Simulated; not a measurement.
# A failed many-body run on Ta2O5 (Pmmm)

What is wrong with this input for Ta2O5 (Pmmm)?

Program: an electronic-structure code. Level of theory: G0W0 on LDA, plane waves, PAW; PAW set soft_1. Results are calculated unless marked as measured.

**1. The starting structure**

Symmetry: Pmmm, No. 47, orthorhombic system. The conventional cell has a = 3.677 Å, b = 3.897 Å, c = 6.217 Å, α = 90.00°, β = 90.00°, γ = 90.00°. Ta has 6 O at 1.95 to 2.15 Å nearest. Nearest to Ta lie 6 O at 1.84 to 2.00 Å. Nearest to O lie 3 Ta at 2.00 to 2.15 Å. O has 2 Ta at 1.95 Å nearest. O has 2 Ta at 1.84 Å nearest. Nearest to O lie 2 Ta at 1.95 Å. Farther neighbours and most contacts between anions are not listed.

Geometry: measured cell, ions relaxed with LDA. The runs that relaxed it are not among those shown. Spin-orbit coupling is left out unless a step names it.

**2. First try**

The input, input.yaml:

```yaml
crystal:
  lattice:
    - [3.677, 0.0, 0.0]
    - [0.0, 3.897, 0.0]
    - [0.0, 0.0, 6.217]
  atoms:
    - { symbol: Ta, position: [0.5, 0.0, 0.5] }
    - { symbol: Ta, position: [0.0, 0.0, 0.0] }
    - { symbol: O, position: [0.0, 0.0, 0.3219126261] }
    - { symbol: O, position: [0.0, 0.0, 0.6780873739] }
    - { symbol: O, position: [0.5, 0.5, 0.5] }
    - { symbol: O, position: [0.5, 0.0, 0.0] }
    - { symbol: O, position: [0.0, 0.5, 0.0] }
kpoints:
  mp_grid: { grid: [1, 1, 1] }
hamiltonian:
  xc: lda
  pseudopotentials: { kind: paw, paw: { folder: soft_1 }, xc_functional: pbe }
scf:
  occupations: { method: fixed }
gw:
  n_empty_bands: 94
  ecut_chi: 60
  qp_bands: [v2, c2]
  qp_kpoints: band_edges
  screening: { model: contour_deformation }
```

Started as:

```
$ dft run input.yaml --threads 3 --pin off --max-ram 92160MiB --backend cuda --events-out ev --progress --plain --runs-dir out --devices 1 --max-vram 13GiB
```

Numbers of over 12 decimals in the logs are rounded to 6 here.

What it wrote:

```text
GPUs: using 1 of 1 available (devices: 1).
Engine: dft, x86_64-unknown-linux-gnu
Pseudopotentials: kind: paw
Pseudopotential: Ta, paw, valence charge 13, recommended cutoff 420 eV (normal), soft_1/Ta.paw
Pseudopotential: O, paw, valence charge 6, recommended cutoff 420 eV (normal), soft_1/O.paw
Functional definition: SPW92
  exchange = slater_x
  correlation = pw_c
device memory: the entry about to start is reckoned to put 0.5 GiB on a device that reports 47.5 GiB free (of which the cap on the GPU budget leaves the run 13.0 GiB)
GPU FFT provider: cuFFT
GPU libraries: cuBLAS 13.8.2, cuFFT 12.4.0, cuSOLVER 12.3.4
Crystal: 7 atoms, lattice volume = 89.085 Å³
Basis set: ecut = 420 eV, 1749 PW (Γ)
Bands: 35, of which v1, the nominal top of the filled ones, is band 28 counted from 1 (27 counted from 0)
Symmetry: 8 space group operations
Space group: Pmmm (ITA 47), of the structure as read, at distance tolerance 4.5e-5 Å
k-points: 1
Non-local potential: Ta, projectors of the file, l = 0: 3, l = 1: 2, l = 2: 2, l = 3: 1
Non-local potential: O, projectors of the file, l = 0: 2, l = 1: 2, l = 2: 1
PAW form: soft (Blöchl's): semilocal exchange-correlation on the pseudo side does not see the compensation charge
PAW frozen core: Ta, regenerated for the run's functional, and the local potential with it (the file was generated under x = pbe(κ = 0.804, μ = 0.219515), c = pbe(β = 0.066725))
PAW frozen core: O, regenerated for the run's functional, and the local potential with it (the file was generated under x = pbe(κ = 0.804, μ = 0.219515), c = pbe(β = 0.066725))
PAW one-centre angular grid: Ta, 590 points (default); XC on 64 Gauss nodes
PAW one-centre angular grid: O, 110 points (default); XC on 64 Gauss nodes
Initial density: superposition of atomic densities (chi_scale 0.1, normalization cell, long waves kept (reshape's long-wave potential 0.02 eV rms))
Initial wavefunctions: pseudopotential atomic-orbital guess
GPU buffer pool allocated for 30375 grid points (all kernels)
GPU transforms: local potential and band sums: pruned to the plane-wave sphere, on 25×25×45
Functional: x = slater, c = lda
SCF iter   1: F=—  HF=-22131.109963 eV  |F-HF|=—  |Δ(HF+E_count)|=         —  Δρ=1.53e-1  dr2=2.06e1  ethr=3.10e-3  ⟨swp⟩=4.0  Hψ=125  notcnv=0  defer=3
preconditioner: auto → Resta (q_TF=auto, 2.525 Å⁻¹)  ε∞=7.8  [insulator: Δε(μ)=2.681 eV  Ē_g=9.544 eV  n_scr=20 (ndim 8)  ℏωp=24.9 eV  f_vac=0.012  ε∞_Penn≈7.8]
SCF iter   2: F=—  HF=-22125.489168 eV  |F-HF|=—  |Δ(HF+E_count)|=    5.62e0  Δρ=1.50e-1  dr2=2.51e1  ethr=3.10e-3  ⟨swp⟩=3.0  Hψ=76  notcnv=0  defer=2
SCF iter   3: F=—  HF=-22126.860988 eV  |F-HF|=—  |Δ(HF+E_count)|=    1.37e0  Δρ=7.86e-2  dr2=7.27e0  ethr=3.10e-3  ⟨swp⟩=2.0  Hψ=66  notcnv=0  defer=2
SCF iter   4: F=—  HF=-22126.031363 eV  |F-HF|=—  |Δ(HF+E_count)|=   8.30e-1  Δρ=5.89e-2  dr2=4.78e0  ethr=3.10e-3  ⟨swp⟩=2.0  Hψ=45  notcnv=0  defer=1
SCF iter   5: F=—  HF=-22125.605287 eV  |F-HF|=—  |Δ(HF+E_count)|=   4.26e-1  Δρ=1.59e-1  dr2=3.69e1  ethr=3.10e-3  ⟨swp⟩=2.0  Hψ=55  notcnv=0  defer=3  recentre
SCF iter   6: F=—  HF=-22125.120112 eV  |F-HF|=—  |Δ(HF+E_count)|=   4.85e-1  Δρ=1.46e-1  dr2=2.79e1  ethr=3.10e-3  ⟨swp⟩=1.0  Hψ=43  notcnv=0  defer=1
SCF iter   7: F=—  HF=-22125.063706 eV  |F-HF|=—  |Δ(HF+E_count)|=   5.64e-2  Δρ=3.93e-2  dr2=2.06e0  ethr=3.10e-3  ⟨swp⟩=1.0  Hψ=34  notcnv=0  defer=1
SCF iter   8: F=—  HF=-22125.630018 eV  |F-HF|=—  |Δ(HF+E_count)|=   5.66e-1  Δρ=2.21e-1  dr2=1.04e2  ethr=3.10e-3  ⟨swp⟩=2.0  Hψ=45  notcnv=0  defer=1  recentre
SCF iter   9: F=—  HF=-22124.965388 eV  |F-HF|=—  |Δ(HF+E_count)|=   6.65e-1  Δρ=3.61e-2  dr2=1.81e0  ethr=3.10e-3  ⟨swp⟩=1.0  Hψ=34  notcnv=0  defer=1
SCF iter  10: F=—  HF=-22125.585230 eV  |F-HF|=—  |Δ(HF+E_count)|=   6.20e-1  Δρ=2.12e-1  dr2=8.53e1  ethr=3.10e-3  ⟨swp⟩=1.0  Hψ=43  notcnv=0  defer=1  recentre
[...]
SCF iter  91: F=—  HF=-22124.938720 eV  |F-HF|=—  |Δ(HF+E_count)|=   1.92e-2  Δρ=3.62e-2  dr2=1.76e0  ethr=2.83e-3  ⟨swp⟩=1.0  Hψ=34  notcnv=0  defer=1
SCF iter  92: F=—  HF=-22124.947821 eV  |F-HF|=—  |Δ(HF+E_count)|=   9.10e-3  Δρ=3.65e-2  dr2=1.78e0  ethr=2.83e-3  ⟨swp⟩=1.0  Hψ=34  notcnv=0  defer=1
SCF iter  93: F=—  HF=-22124.963212 eV  |F-HF|=—  |Δ(HF+E_count)|=   1.54e-2  Δρ=3.70e-2  dr2=1.82e0  ethr=2.83e-3  ⟨swp⟩=1.0  Hψ=34  notcnv=0  defer=1
SCF iter  94: F=—  HF=-22125.005280 eV  |F-HF|=—  |Δ(HF+E_count)|=   4.21e-2  Δρ=3.82e-2  dr2=1.94e0  ethr=2.83e-3  ⟨swp⟩=1.0  Hψ=34  notcnv=0  defer=1
SCF iter  95: F=—  HF=-22124.981373 eV  |F-HF|=—  |Δ(HF+E_count)|=   2.39e-2  Δρ=3.75e-2  dr2=1.87e0  ethr=2.83e-3  ⟨swp⟩=1.0  Hψ=43  notcnv=0  defer=1
SCF iter  96: F=—  HF=-22124.962390 eV  |F-HF|=—  |Δ(HF+E_count)|=   1.90e-2  Δρ=1.13e-1  dr2=1.67e1  ethr=2.83e-3  ⟨swp⟩=1.0  Hψ=34  notcnv=0  defer=1  recentre
SCF iter  97: F=—  HF=-22124.878685 eV  |F-HF|=—  |Δ(HF+E_count)|=   8.37e-2  Δρ=3.42e-2  dr2=1.58e0  ethr=2.83e-3  ⟨swp⟩=1.0  Hψ=34  notcnv=0  defer=1
SCF iter  98: F=—  HF=-22125.666102 eV  |F-HF|=—  |Δ(HF+E_count)|=   7.87e-1  Δρ=2.08e-1  dr2=5.16e1  ethr=2.82e-3  ⟨swp⟩=8.0  Hψ=247  notcnv=0  recentre
SCF iter  99: F=—  HF=-22124.994100 eV  |F-HF|=—  |Δ(HF+E_count)|=   6.72e-1  Δρ=3.89e-2  dr2=1.88e0  ethr=2.82e-3  ⟨swp⟩=7.0  Hψ=235  notcnv=0
SCF iter 100: F=—  HF=-22125.063518 eV  |F-HF|=—  |Δ(HF+E_count)|=   6.94e-2  Δρ=4.18e-2  dr2=2.05e0  ethr=2.82e-3  ⟨swp⟩=6.0  Hψ=204  notcnv=0
Error: did not converge after 100 iterations: dr2 = 2.05e0 (threshold 1.00e-7), under the density mixer `msr1`, which `scf.mixing.algorithm: auto` chose by the deck's other keys (type `scf.mixing.algorithm: msr1` to keep it); at k-index 0, counted from 0 in this SCF's own list of k-points, the highest band that the last eigensolve's fill by count filled, 8.755249 eV, and the lowest that it left empty, 8.923129 eV, la [...]
```

Wall time 4.8 s (1 × NVIDIA H100 80GB HBM3 (shared by 6 runs) with 3 threads of AMD EPYC 7R13 (Zen 3), shared host); peak memory 0.8 GiB.

The column dr2 measures how far the density is from self-consistency, as an energy; F and HF (Harris–Foulkes) agree once it is small.

**Diagnosis.**

Residual by cycle:

cycle, log10 residual and a bar:
```
        1        1.3 ###################
       10        1.9 ##############################
       19        0.2 #
       28        0.9 ############
       37        1.0 ##############
       46        0.2 
       55        0.2 
       64        0.2 
       73        0.2 
       82        0.2 
       91        0.2 #
      100        0.3 ##
```

The run stopped without converging, so none of its numbers is a property of the system.

After 100 cycles the residual stands at 2.0, against 14 at cycle 51 and a least value of 1.6.

The program's message: “Error: did not converge after 100 iterations: dr2 = 2.05e0 (threshold 1.00e-7), under the density mixer `msr1`, which `scf.mixing.algorithm: auto` chose by the deck's other keys (type `scf.mixing.algo …”

The fault: one k-point. One point can't sample the density or the screening of a small cell, and the band edges may lie elsewhere in the zone.

**3. A better input**

G0W0 replaces the xc potential by the self-energy, built once from these orbitals. Only a window of levels is corrected, while the sums run over the empty bands that the input names. This step takes PAW set soft_1 files.

input.yaml, as its differences from that of step 2:

```diff
@@ -14,3 +14,3 @@
 kpoints:
-  mp_grid: { grid: [1, 1, 1] }
+  mp_grid: { grid: [4, 4, 4] }
 hamiltonian:
@@ -21,4 +21,4 @@
 gw:
-  n_empty_bands: 94
-  ecut_chi: 60
+  n_empty_bands: 371
+  ecut_chi: 150.0
   qp_bands: [v2, c2]
```

What it wrote:

```text
GPUs: using 1 of 1 available (devices: 1).
[...]
GPU FFT provider: cuFFT
GPU libraries: cuBLAS 13.8.2, cuFFT 12.4.0, cuSOLVER 12.3.4
Crystal: 7 atoms, lattice volume = 89.085 Å³
Basis set: ecut = 420 eV, 1749 PW (Γ)
Bands: 35, of which v1, the nominal top of the filled ones, is band 28 counted from 1 (27 counted from 0)
[... 1 set-up line as in the run before ...]
[...]
k-points: 27 of 64
[...]
GPU buffer pool allocated for 30375 grid points (all kernels)
[...]
SCF iter   1: F=—  HF=-22149.435309 eV  |F-HF|=—  |Δ(HF+E_count)|=         —  Δρ=7.23e-2  dr2=4.78e0  ethr=3.10e-3  ⟨swp⟩=4.1  Hψ=3222  notcnv=0  defer=97
[...]
SCF iter  12: F=-22148.142793 eV  HF=-22148.142793 eV  |F-HF|=6.18e-10  |Δ(HF+E_count)|=   4.75e-8  Δρ=2.13e-6  dr2=4.97e-9  ethr=1.79e-10  ⟨swp⟩=1.0  Hψ=2406  notcnv=0
SCF 1 converged in 12 iterations: F = -22148.142793 eV  dr2 = 4.97e-9
[...]
12    27      7.7993   -25.3678     4.4901   -20.6449  0.6832     7.5462     7.5665  root ?
[...]
15    27      7.9210   -25.7407     4.6509   -20.8619  0.6865     7.6743     7.6931  root ?
[...]
21    27      7.8431   -25.4318     4.5086   -20.6101  0.6822     7.5787     7.5301  root ?
[...]
25    27      7.8644   -25.8365     4.6654   -20.9502  0.6853     7.6264     7.6436  root ?
    25    28      8.7414   -26.4135     4.7272   -21.3681  0.6888     8.4635     8.4232  root ?
    25    29      9.3140   -12.4875    -5.7378   -19.1452  0.7165    10.2307    10.2337  root
    25    30     12.0867   -16.0000    -5.1537   -22.1745  0.7267    13.1046    13.1076  root
    26    27      7.8442   -25.9725     4.6835   -21.0758  0.6860     7.6175     7.6310  root ?
    26    28      8.7417   -26.4163     4.7291   -21.3691  0.6887     8.4638     8.4236  root ?
    26    29      9.5867   -12.7382    -5.9084   -19.5678  0.7065    10.5064    10.5079  root
    26    30     12.0101   -15.9279    -5.2316   -22.1893  0.7272    13.0343    13.0399  root
[key lines of the parts left out:]
SCF converged after 12 iterations
Free energy (F): -22148.142793 eV
Fermi energy:    8.741737 eV
```

It took 29 s on 1 × NVIDIA H100 80GB HBM3 (shared by 6 runs) with 3 threads; peak memory 2 GiB.

This step gave:

```yaml
bands_summed: 399
rpa_eps_infinity_on_this_mesh_eigenvalues: 5.837, 7.136, 10.92
plane_waves_in_the_screening_matrix: 381
q_points_in_the_mesh: 64
g0w0_gap_on_the_mesh: 1.383 eV
k_of_the_valence_top: -0.5, -0.5, -0.5
k_of_the_conduction_bottom: -0.5, 0, 0
starting_gap_on_the_mesh: 0.2014 eV
z_at_the_valence_top: 0.6887
z_at_the_conduction_bottom: 0.7444
least_direct_g0w0_gap_on_the_computed_points: 1.527 eV
```

The gap on the mesh goes from 0.20 eV to 1.38 eV, a correction of +1.18 eV. The program marks an edge row as in doubt. Between the two edge states, bare exchange in place of the xc potential would open the gap by 10.73 eV, and correlation takes back 9.55 eV.

**4. Outcome**

```json
{
  "first try": "not converged after 4.8 s",
  "better run": "G0W0 gap on the mesh 1.38 eV (4×4×4 mesh, 371 empty bands, screening to 150 eV, PAW set soft_1 files)"
}
```

The second run differs in: mesh, empty bands and screening cutoff (eV). Bands and cutoff are finite, so the gap is not at the basis limit. The miss can reach some tenths of an eV and take either sign; the mesh is an error of its own. The 4×4×4 mesh is coarse for this cell (its supercell is 15 Å along the shortest edge). The RPA ε∞ on it, from the LDA start, is 5.84, 7.14 and 10.92; such meshes misread the long-range screening, most where the gap is narrow. The many-body steps are scalar-relativistic: spin-orbit coupling is not in them. The program marks a band-edge row as in doubt, so the gap is less sure than its digits.

[Paths, hosts, dates, memory and timing lines, banners, echoed tables and standing remarks are left out of the program output.]

[Logs are printed without paths, hosts, clocks, repeated set-up lines and the standing remarks that a program may print on its own settings, such as how far it seeks lower states.]

[Runs of the session that timed out or met a known fault of the program may be left out.]

[Cells called generated may have been cut or substituted from an entry of the Crystallography Open Database or the Materials Project.]

[Hosts, paths, dates, database ids (printed as entryN), source tags and the programs' standing remarks are cut or masked in the printed files.]
